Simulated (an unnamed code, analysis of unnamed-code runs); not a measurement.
**Charge state −1 of C_N in AlN (P6_3mc)**

Wanted: the geometry of C_N at charge −1 in AlN (P6_3mc), and the states that it brings. We take a cell of 96 host atoms with 1 N taken out and 1 C put in.

Calculated with the unnamed code; plane-wave PAW DFT, r2SCAN; relaxation and single points of a defect supercell at fixed charge in a uniform background.

### 1. Starting point

The cell holds 96 atoms: 48 Al, 47 N and 1 C. Cell: a = 10.762 Å, b = 10.762 Å, c = 9.957 Å, α = 90.0°, β = 90.0°, γ = 120.0°. It derives from AlN (space group P6_3mc). Nearest the centre at fractional (0.500, 0.667, 0.439): C82 at 0.00 Å, Al30 at 1.89 Å, Al77 at 1.89 Å, Al76 at 1.89 Å, Al73 at 1.90 Å, N33 at 3.07 Å, N45 at 3.07 Å, N80 at 3.07 Å. The cell carries charge −1.

Known beforehand: the electronic dielectric constant, (4.50, 4.50, 4.73), and the static one, (8.21, 8.21, 9.77), from a response run on this crystal (DFPT, PBEsol) at that run's own cell.

The cell's shortest repeat is 10.0 Å.

### 2. Relaxation, r2SCAN

Each atom starts 0.05 Å or so off its site in a random direction: a symmetric start keeps its symmetry, and would miss off-centre moves and Jahn–Teller distortions. Forces are taken at the zone centre alone. The cell holds 1 electron more than the neutral one, with a uniform background that keeps it neutral on the whole.

qm1.relax_smeared/input.yaml reads:

```yaml
crystal:
  lattice:
    - [4.66011046, 2.69051603, 0.0]
    - [-4.66011046, 2.69051603, 0.0]
    - [0.0, 0.0, 4.97845463]
  atoms:
    - { symbol: Al, position: [0.0, 0.33333333, 0.49718242] }
    - { symbol: Al, position: [0.33333333, 0.0, 0.49718242] }
    - { symbol: Al, position: [0.66666667, 0.66666667, 0.49718242] }
    - { symbol: Al, position: [0.0, 0.66666667, 0.99718242] }
    - { symbol: Al, position: [0.33333333, 0.33333333, 0.99718242] }
    - { symbol: Al, position: [0.66666667, 0.0, 0.99718242] }
    - { symbol: "N", position: [0.0, 0.66666667, 0.37881758] }
    - { symbol: "N", position: [0.33333333, 0.33333333, 0.37881758] }
    - { symbol: "N", position: [0.66666667, 0.0, 0.37881758] }
    - { symbol: "N", position: [0.0, 0.33333333, 0.87881758] }
    - { symbol: "N", position: [0.33333333, 0.0, 0.87881758] }
    - { symbol: "N", position: [0.66666667, 0.66666667, 0.87881758] }
  supercell: [2, 2, 2]
  defects: [{ substitution: { at: 81, symbol: C } }]
total_charge: -1
basis:
  ecutwfc: 500
  xc_grid: 2
hamiltonian:
  xc: r2scan
kpoints:
  mp_grid: { grid: [1, 1, 1] }
scf:
  occupations: { method: fermi_dirac, width: 0.01 }
  max_iter: 100
output:
  forces: true
  charged_corrections: { epsilon: [4.5, 4.5, 4.73], static_epsilon: [8.21, 8.21, 9.77] }
relax:
  f_tol: 0.01
  max_steps: 80
  random_displacement: { amplitude: 0.05, seed: 8 }
checkpoint:
  write: "../qm1.relax_smeared.run"
  compress: false
  write_wavefunctions: true
  write_every: 100000
```

Launch:

```bash
$ dft run input.yaml --threads 4 --pin off --max-ram 7536MiB --backend cpu --events-out ev --progress --plain --runs-dir out
```

Numbers of over 12 decimals in the logs are rounded to 6 here.

Output:

```text
[... repeated set-up lines and file paths are left out, and long positions are rounded to six places ...]
Engine: dft, x86_64-unknown-linux-gnu
Pseudopotentials: kind: paw
Pseudopotential: Al, paw, valence charge 3, recommended cutoff 500 eV (meta_gga), Al.paw
Pseudopotential: N, paw, valence charge 5, recommended cutoff 500 eV (meta_gga), N.paw
Pseudopotential: C, paw, valence charge 4, recommended cutoff 500 eV (meta_gga), C.paw
Functional definition: r2SCAN
  parameter k0 = 0.174
  parameter k1 = 0.065
  parameter a1 = 4.9479
  exchange = r2scan_x(k0 = k0, k1 = k1, a1 = a1)
  correlation = r2scan_c
Crystal: 96 atoms, lattice volume = 998.726 Å³
Basis set: ecut = 500 eV, 25387 PW (Γ), exchange–correlation on 160×160×150 points (8 copies of the dense FFT grid, shifted against one another)
Bands: 288, of which v1, the nominal top of the filled ones, is band 192 counted from 1 (191 counted from 0)
Symmetry: 1 space group operations
k-points: 1
Non-local potential: Al, projectors of the file, l = 0: 2, l = 1: 2, l = 2: 1
Non-local potential: N, projectors of the file, l = 0: 2, l = 1: 2, l = 2: 1
Non-local potential: C, projectors of the file, l = 0: 2, l = 1: 2, l = 2: 1
PAW form: soft (Blöchl's): semilocal exchange-correlation on the pseudo side does not see the compensation charge
PAW frozen core: Al, regenerated for the run's functional (the file was generated under x = pbe(κ = 0.804, μ = 0.219515), c = pbe(β = 0.066725))
PAW frozen core: N, regenerated for the run's functional (the file was generated under x = pbe(κ = 0.804, μ = 0.219515), c = pbe(β = 0.066725))
PAW frozen core: C, regenerated for the run's functional (the file was generated under x = pbe(κ = 0.804, μ = 0.219515), c = pbe(β = 0.066725))
PAW one-centre angular grid: Al, 302 points (default); XC on 160 Gauss nodes
PAW one-centre angular grid: N, 302 points (default); XC on 160 Gauss nodes
PAW one-centre angular grid: C, 302 points (default); XC on 239 of its mesh's 2573 points in the sphere
Initial density: superposition of atomic densities (neutral atoms scaled as one to the charged cell's electrons: chi_scale 0, normalization atom), corrected by the library's trained network
Initial wavefunctions: pseudopotential atomic-orbital guess
Functional: x = r2scan, c = r2scan; τ floored in thin density (d = 2e-4 eV/Å³)
SCF iter   1: F=—  HF=-44414.233147 eV  |F-HF|=—  |Δ(HF+E_count)|=         —  Δρ=6.25e-3  dr2=4.79e-1  dr2_τ=7.55e0  ethr=1.77e-3  ⟨swp⟩=6.0  Hψ=1326  notcnv=0  defer=46
preconditioner: auto → Resta (q_TF=auto, 2.327 Å⁻¹)  ε∞=3.7  [insulator: Δε(μ)=3.715 eV  Ē_g=14.143 eV  σ=0.010 eV  W_gap=1.00  n_scr=210 (ndim 8)  ℏωp=23.0 eV  f_vac=0.000  D(μ)=0.00/eV (n_scr^D=0)  ε∞_Penn≈3.7]
SCF iter   2: F=—  HF=-44417.716934 eV  |F-HF|=—  |Δ(HF+E_count)|=    3.48e0  Δρ=4.92e-3  dr2=2.10e-1  dr2_τ=5.50e-3  ethr=1.25e-4  ⟨swp⟩=3.0  Hψ=542  notcnv=0  defer=87
SCF iter   3: F=—  HF=-44417.695360 eV  |F-HF|=—  |Δ(HF+E_count)|=   2.16e-2  Δρ=2.43e-3  dr2=5.71e-2  dr2_τ=1.05e-2  ethr=5.48e-5  ⟨swp⟩=2.0  Hψ=401  notcnv=0  defer=87
SCF iter   4: F=—  HF=-44417.681266 eV  |F-HF|=—  |Δ(HF+E_count)|=   1.41e-2  Δρ=3.57e-4  dr2=8.92e-4  dr2_τ=2.45e-4  ethr=1.49e-5  ⟨swp⟩=2.0  Hψ=401  notcnv=0  defer=87
SCF iter   5: F=—  HF=-44417.681782 eV  |F-HF|=—  |Δ(HF+E_count)|=   5.16e-4  Δρ=1.23e-4  dr2=1.69e-4  dr2_τ=4.87e-6  ethr=2.32e-7  ⟨swp⟩=2.0  Hψ=477  notcnv=0  defer=87
SCF iter   6: F=—  HF=-44417.681800 eV  |F-HF|=—  |Δ(HF+E_count)|=   1.77e-5  Δρ=4.22e-5  dr2=1.71e-5  dr2_τ=1.83e-6  ethr=4.39e-8  ⟨swp⟩=2.0  Hψ=391  notcnv=0  defer=87
SCF iter   7: F=-44417.681799 eV  HF=-44417.681800 eV  |F-HF|=1.05e-7  |Δ(HF+E_count)|=   3.09e-7  Δρ=1.11e-5  dr2=1.10e-6  dr2_τ=1.24e-7  ethr=6.51e-10  ⟨swp⟩=4.0  Hψ=789  notcnv=0
SCF 1 converged in 7 iterations: F = -44417.681799 eV  dr2 = 1.10e-6
  greatest PAW one-centre occupation: 0.797 electrons in one spin orbital (limit 2), on the N atom at site 31 (counted from 0), in its partial waves of l = 0
relax step   1: F+E_penalty+E_count = -44417.68179941 eV  Δ(F+E_penalty+E_count) = +0.000e0 eV  max|allowed force component| = 1.877e0 eV/Å  Δτ_max = 0.0000 Å  (7 SCF iters, dr2 threshold 2.50e-6 eV, accepted)
[... the SCF cycles and remarks between the steps are left out from here to the last step ...]
relax step   2: F+E_penalty+E_count = -44419.86497035 eV  Δ(F+E_penalty+E_count) = -2.183e0 eV  max|allowed force component| = 1.114e0 eV/Å  Δτ_max = 0.0989 Å  (6 SCF iters, dr2 threshold 1.00e-4 eV, accepted)
relax step   3: F+E_penalty+E_count = -44420.72549336 eV  Δ(F+E_penalty+E_count) = -8.605e-1 eV  max|allowed force component| = 4.898e-2 eV/Å  Δτ_max = 0.0479 Å  (6 SCF iters, dr2 threshold 7.76e-5 eV, accepted)
relax step   4: F+E_penalty+E_count = -44420.72549407 eV  Δ(F+E_penalty+E_count) = -7.188e-7 eV  max|allowed force component| = 4.886e-2 eV/Å  Δτ_max = 0.0000 Å  (3 SCF iters, accepted)
relax step   5: F+E_penalty+E_count = -44420.72642692 eV  Δ(F+E_penalty+E_count) = -9.328e-4 eV  max|allowed force component| = 1.040e-2 eV/Å  Δτ_max = 0.0036 Å  (5 SCF iters, dr2 threshold 1.49e-7 eV, accepted)
SCF iter   1: F=—  HF=-44420.726444 eV  |F-HF|=—  |Δ(HF+E_count)|=         —  Δρ=2.84e-5  dr2=1.05e-5  dr2_τ=1.62e-5  ethr=1.59e-8  ⟨swp⟩=4.0  Hψ=661  notcnv=0  defer=87
SCF iter   2: F=—  HF=-44420.726442 eV  |F-HF|=—  |Δ(HF+E_count)|=   2.03e-6  Δρ=1.26e-5  dr2=1.80e-6  dr2_τ=1.02e-7  ethr=2.74e-9  ⟨swp⟩=2.0  Hψ=477  notcnv=0  defer=87
SCF iter   3: F=—  HF=-44420.726442 eV  |F-HF|=—  |Δ(HF+E_count)|=   2.48e-7  Δρ=3.90e-6  dr2=1.29e-7  dr2_τ=1.74e-8  ethr=4.70e-10  ⟨swp⟩=2.0  Hψ=346  notcnv=0  defer=87
SCF iter   4: F=-44420.726442 eV  HF=-44420.726442 eV  |F-HF|=4.80e-10  |Δ(HF+E_count)|=   2.21e-8  Δρ=1.07e-6  dr2=9.33e-9  dr2_τ=1.12e-9  ethr=2.60e-11  ⟨swp⟩=4.0  Hψ=676  notcnv=0
SCF 6 converged in 4 iterations: F = -44420.726442 eV  dr2 = 9.33e-9
relax step   6: F+E_penalty+E_count = -44420.72644200 eV  Δ(F+E_penalty+E_count) = -1.509e-5 eV  max|allowed force component| = 1.630e-3 eV/Å  Δτ_max = 0.0005 Å  (4 SCF iters, accepted)
NSCF: frozen V_eff on 1 k-points
the band table was solved once a step of the walk had ended and its energy, with any forces and stress, was formed, with the checks that follow a solve (1464 applications of the Hamiltonian). They found nothing against the state; [...]
iter 1 solved again at ethr=2.44e-12 eV; its pass at ethr=3.10e-3 eV (dr2=9.38e-9 eV) is discarded
SCF iter   1: F=—  HF=-44420.726442 eV  |F-HF|=—  |Δ(HF+E_count)|=         —  Δρ=1.07e-6  dr2=9.32e-9  dr2_τ=1.12e-9  ethr=2.44e-12  ⟨swp⟩=1.0  Hψ=802  notcnv=0
SCF iter   2: F=-44420.726442 eV  HF=-44420.726442 eV  |F-HF|=1.15e-9  |Δ(HF+E_count)|=   1.44e-9  Δρ=5.83e-7  dr2=2.69e-9  dr2_τ=1.63e-10  ethr=2.43e-12  ⟨swp⟩=2.0  Hψ=484  notcnv=0
SCF 7 converged in 2 iterations: F = -44420.726442 eV  dr2 = 2.69e-9
NSCF: frozen V_eff on 1 k-points
the band table was solved once a step of the walk had ended and its energy, with any forces and stress, was formed, with the checks that follow a solve (1018 applications of the Hamiltonian). They found nothing against the state; [...]
SCF converged after 2 iterations
Free energy (F): -44420.726442 eV
Harris-Foulkes:  -44420.726442 eV  (|F-HF|=1.15e-9)
Internal energy: -44420.726442 eV  (E = F + TS)
E sigma→0 (E₀):  -44420.726442 eV
Fermi energy:    9.800079 eV
--- Per-component energies (eV) ---
  E_band       = 571.691295
  E_kinetic    = 7691.802736
  E_local      = -10666.677927  (includes V_loc(G=0)·N_el)
  E_nonlocal   = 2589.895704
  E_hartree    = 3744.153697
  E_xc         = -4746.383708
  E_vxc        = -5719.253898  (∫ρ·V_xc dr)
  E_paw        = -28892.493668  (= ΣΔE_a)
  E_vpaw       = -1118.631209  (= ΣTr[D̂ρ^β])
  E_aug_tail   = 0.000898  (compensation charges beyond the density's cutoff)
  E_vtau       = 306.247507  (kinetic-family band-sum trace: ∫τ·v_τ [+ j·A + Jᵃ·Aᵃ] dr)
  E_ewald      = -14136.724680
  E_core_change = -4.299496  (= ΣΔE_core)
  E_smearing   = -0.000000  (= −TS)
  E_closure    = -0.000000  (closes the sum)
  E_deformation_potential = -17.254795  (in the stress; not in F)
  Σ components = -44420.726442   (vs F -44420.726442, Δ=0.00e0)
--- Forces (eV/Å), atoms counted from 1 ---
  atom   1  Al    -0.00005016     0.00001201    -0.00045258
  atom   2  Al    -0.00003645     0.00002666    -0.00052961
  [... 27 atoms left out ...]
  atom  30  Al    -0.00001445    -0.00093216    -0.00102103
  [... 14 atoms left out ...]
  atom  45  N      0.00002845     0.00028542    -0.00053290
  [... 27 atoms left out ...]
  atom  73  Al     0.00005335     0.00000296    -0.00230770
  [... 2 atoms left out ...]
  atom  76  Al    -0.00062012     0.00042541    -0.00099218
  atom  77  Al     0.00066565     0.00031993    -0.00100966
  [... 1 atom left out ...]
  atom  79  N      0.00012255    -0.00020454    -0.00074009
  atom  80  N     -0.00014989    -0.00016620    -0.00065770
  [... 1 atom left out ...]
  atom  82  C      0.00006509     0.00004288     0.00081777
  [... 8 atoms left out ...]
  atom  91  N      0.00009166    -0.00016369    -0.00052788
  atom  92  N      0.00000423    -0.00005964    -0.00035275
  [... 4 atoms left out ...]
  max |Σ_I F_I| component: 6.38e-2 eV/Å
--- Charged-cell corrections in eV (Makov–Payne, q = -1.000 e, ε = [8.210, 8.210, 9.770]) ---
  F (periodic)     = -44420.726442  (uncorrected; the corrections below are reported, never added to it)
  E_corr1          = +0.236203  (monopole, q²α_M/2ε̄L, of the cell on which ε is isotropic)
  F Makov-Payne    = -44420.490239  (F + E_corr1; no measured alignment; for a localised charge, not one spread in a band: unchecked)
  no potential alignment in this run, which stands beside a crystal: run the host's input off dft write-host-input, and read the two finished runs by dft place-levels (neither reads a slab, a wire or a sheet, whose cell leaves a vacuum)
--- Band table (eV) ---
  k-point 0: bands = ["-9.0776", "-8.2064", "-8.1889", "-8.1734", [... 280 left out ...] "18.2407", "18.2688", "18.5726", "18.6191"]
--- Relaxed structure (6 steps of the walk, 6 accepted, 0 SCFs on fresh bases) ---
  F+E_penalty+E_count = -44420.72644200 eV   max|allowed force component| = 1.630e-3 eV/Å
  atoms:
    - { symbol: Al, position: [-0.000682, 0.166525, 0.249266] }
    - { symbol: Al, position: [0.166485, 0.000358, 0.249162] }
    [... 27 atoms left out ...]
    - { symbol: Al, position: [0.332740, 0.499940, 0.499121] }
    [... 14 atoms left out ...]
    - { symbol: N, position: [0.329767, 0.496973, 0.692223] }
    [... 27 atoms left out ...]
    - { symbol: Al, position: [0.499817, 0.667018, 0.250302] }
    [... 2 atoms left out ...]
    - { symbol: Al, position: [0.499818, 0.834101, 0.499121] }
    - { symbol: Al, position: [0.666899, 0.667021, 0.499120] }
    [... 1 atom left out ...]
    - { symbol: N, position: [0.499818, 0.834946, 0.185453] }
    - { symbol: N, position: [0.667744, 0.667021, 0.185453] }
    [... 1 atom left out ...]
    - { symbol: C, position: [0.499818, 0.667020, 0.442060] }
    [... 8 atoms left out ...]
    - { symbol: N, position: [0.499818, 0.837070, 0.692223] }
    - { symbol: N, position: [0.669868, 0.667025, 0.692221] }
    [... 4 atoms left out ...]
```

Run time: 78 s. Hardware: 4 threads of Intel Xeon Platinum 8259CL at 2.50GHz (Skylake/Cascade Lake), shared host; peak memory 1.7 GiB.

Step by step:

| step | energy less that of the first step (eV) | largest force component (eV/Å) |
| --- | --- | --- |
| 1 | 0.0000 | 1.8774 |
| 2 | -2.1832 | 1.1144 |
| 3 | -3.0437 | 0.0490 |
| 4 | -3.0437 | 0.0489 |
| 5 | -3.0446 | 0.0104 |
| 6 | -3.0446 | 0.0016 |

The atoms that moved most (Å, from the sites as typed, ahead of the random displacement, the mean shift of all atoms taken out):

| atom | dx | dy | dz | length |
| --- | --- | --- | --- | --- |
| Al85 | 0.000 | 0.000 | -0.074 | 0.074 |
| N45 | 0.000 | -0.036 | 0.027 | 0.045 |
| N92 | 0.032 | 0.018 | 0.027 | 0.045 |
| N91 | -0.032 | 0.018 | 0.027 | 0.045 |
| N33 | 0.000 | -0.014 | -0.040 | 0.043 |
| N80 | 0.012 | 0.007 | -0.040 | 0.043 |
| N79 | -0.012 | 0.007 | -0.040 | 0.043 |
| N94 | 0.000 | 0.000 | -0.041 | 0.041 |

The largest force component ends at 0.0016 eV/Å, within the tolerance of 0.01 eV/Å. The energy fell by 3.04 eV, counted from the randomly displaced start.

Neighbours of C82 at the end:

| atom | distance (Å) |
| --- | --- |
| Al30 | 1.886 |
| Al77 | 1.886 |
| Al76 | 1.886 |
| Al73 | 1.909 |
| Al85 | 2.979 |
| N92 | 3.091 |
| N45 | 3.091 |
| N91 | 3.091 |
| N80 | 3.130 |
| N79 | 3.130 |
| N33 | 3.130 |
| N35 | 3.141 |
| N59 | 3.141 |
| N36 | 3.141 |
| N83 | 3.141 |
| N84 | 3.141 |

(Part 1 of 2 ends here.)

[Logs are printed without paths, hosts, clocks, repeated set-up lines and the standing remarks that a program may print on its own settings, such as how far it seeks lower states.]

[Hosts, paths, dates, database ids (printed as entryN), source tags and the programs' standing remarks are cut or masked in the printed files.]

[A defect's name tells the site on which it was built; relaxed atoms can leave that site.]

[For some hosts the program warned that the k-mesh of the response run may be too coarse for force constants and the static dielectric constant; such warnings are not shown here.]
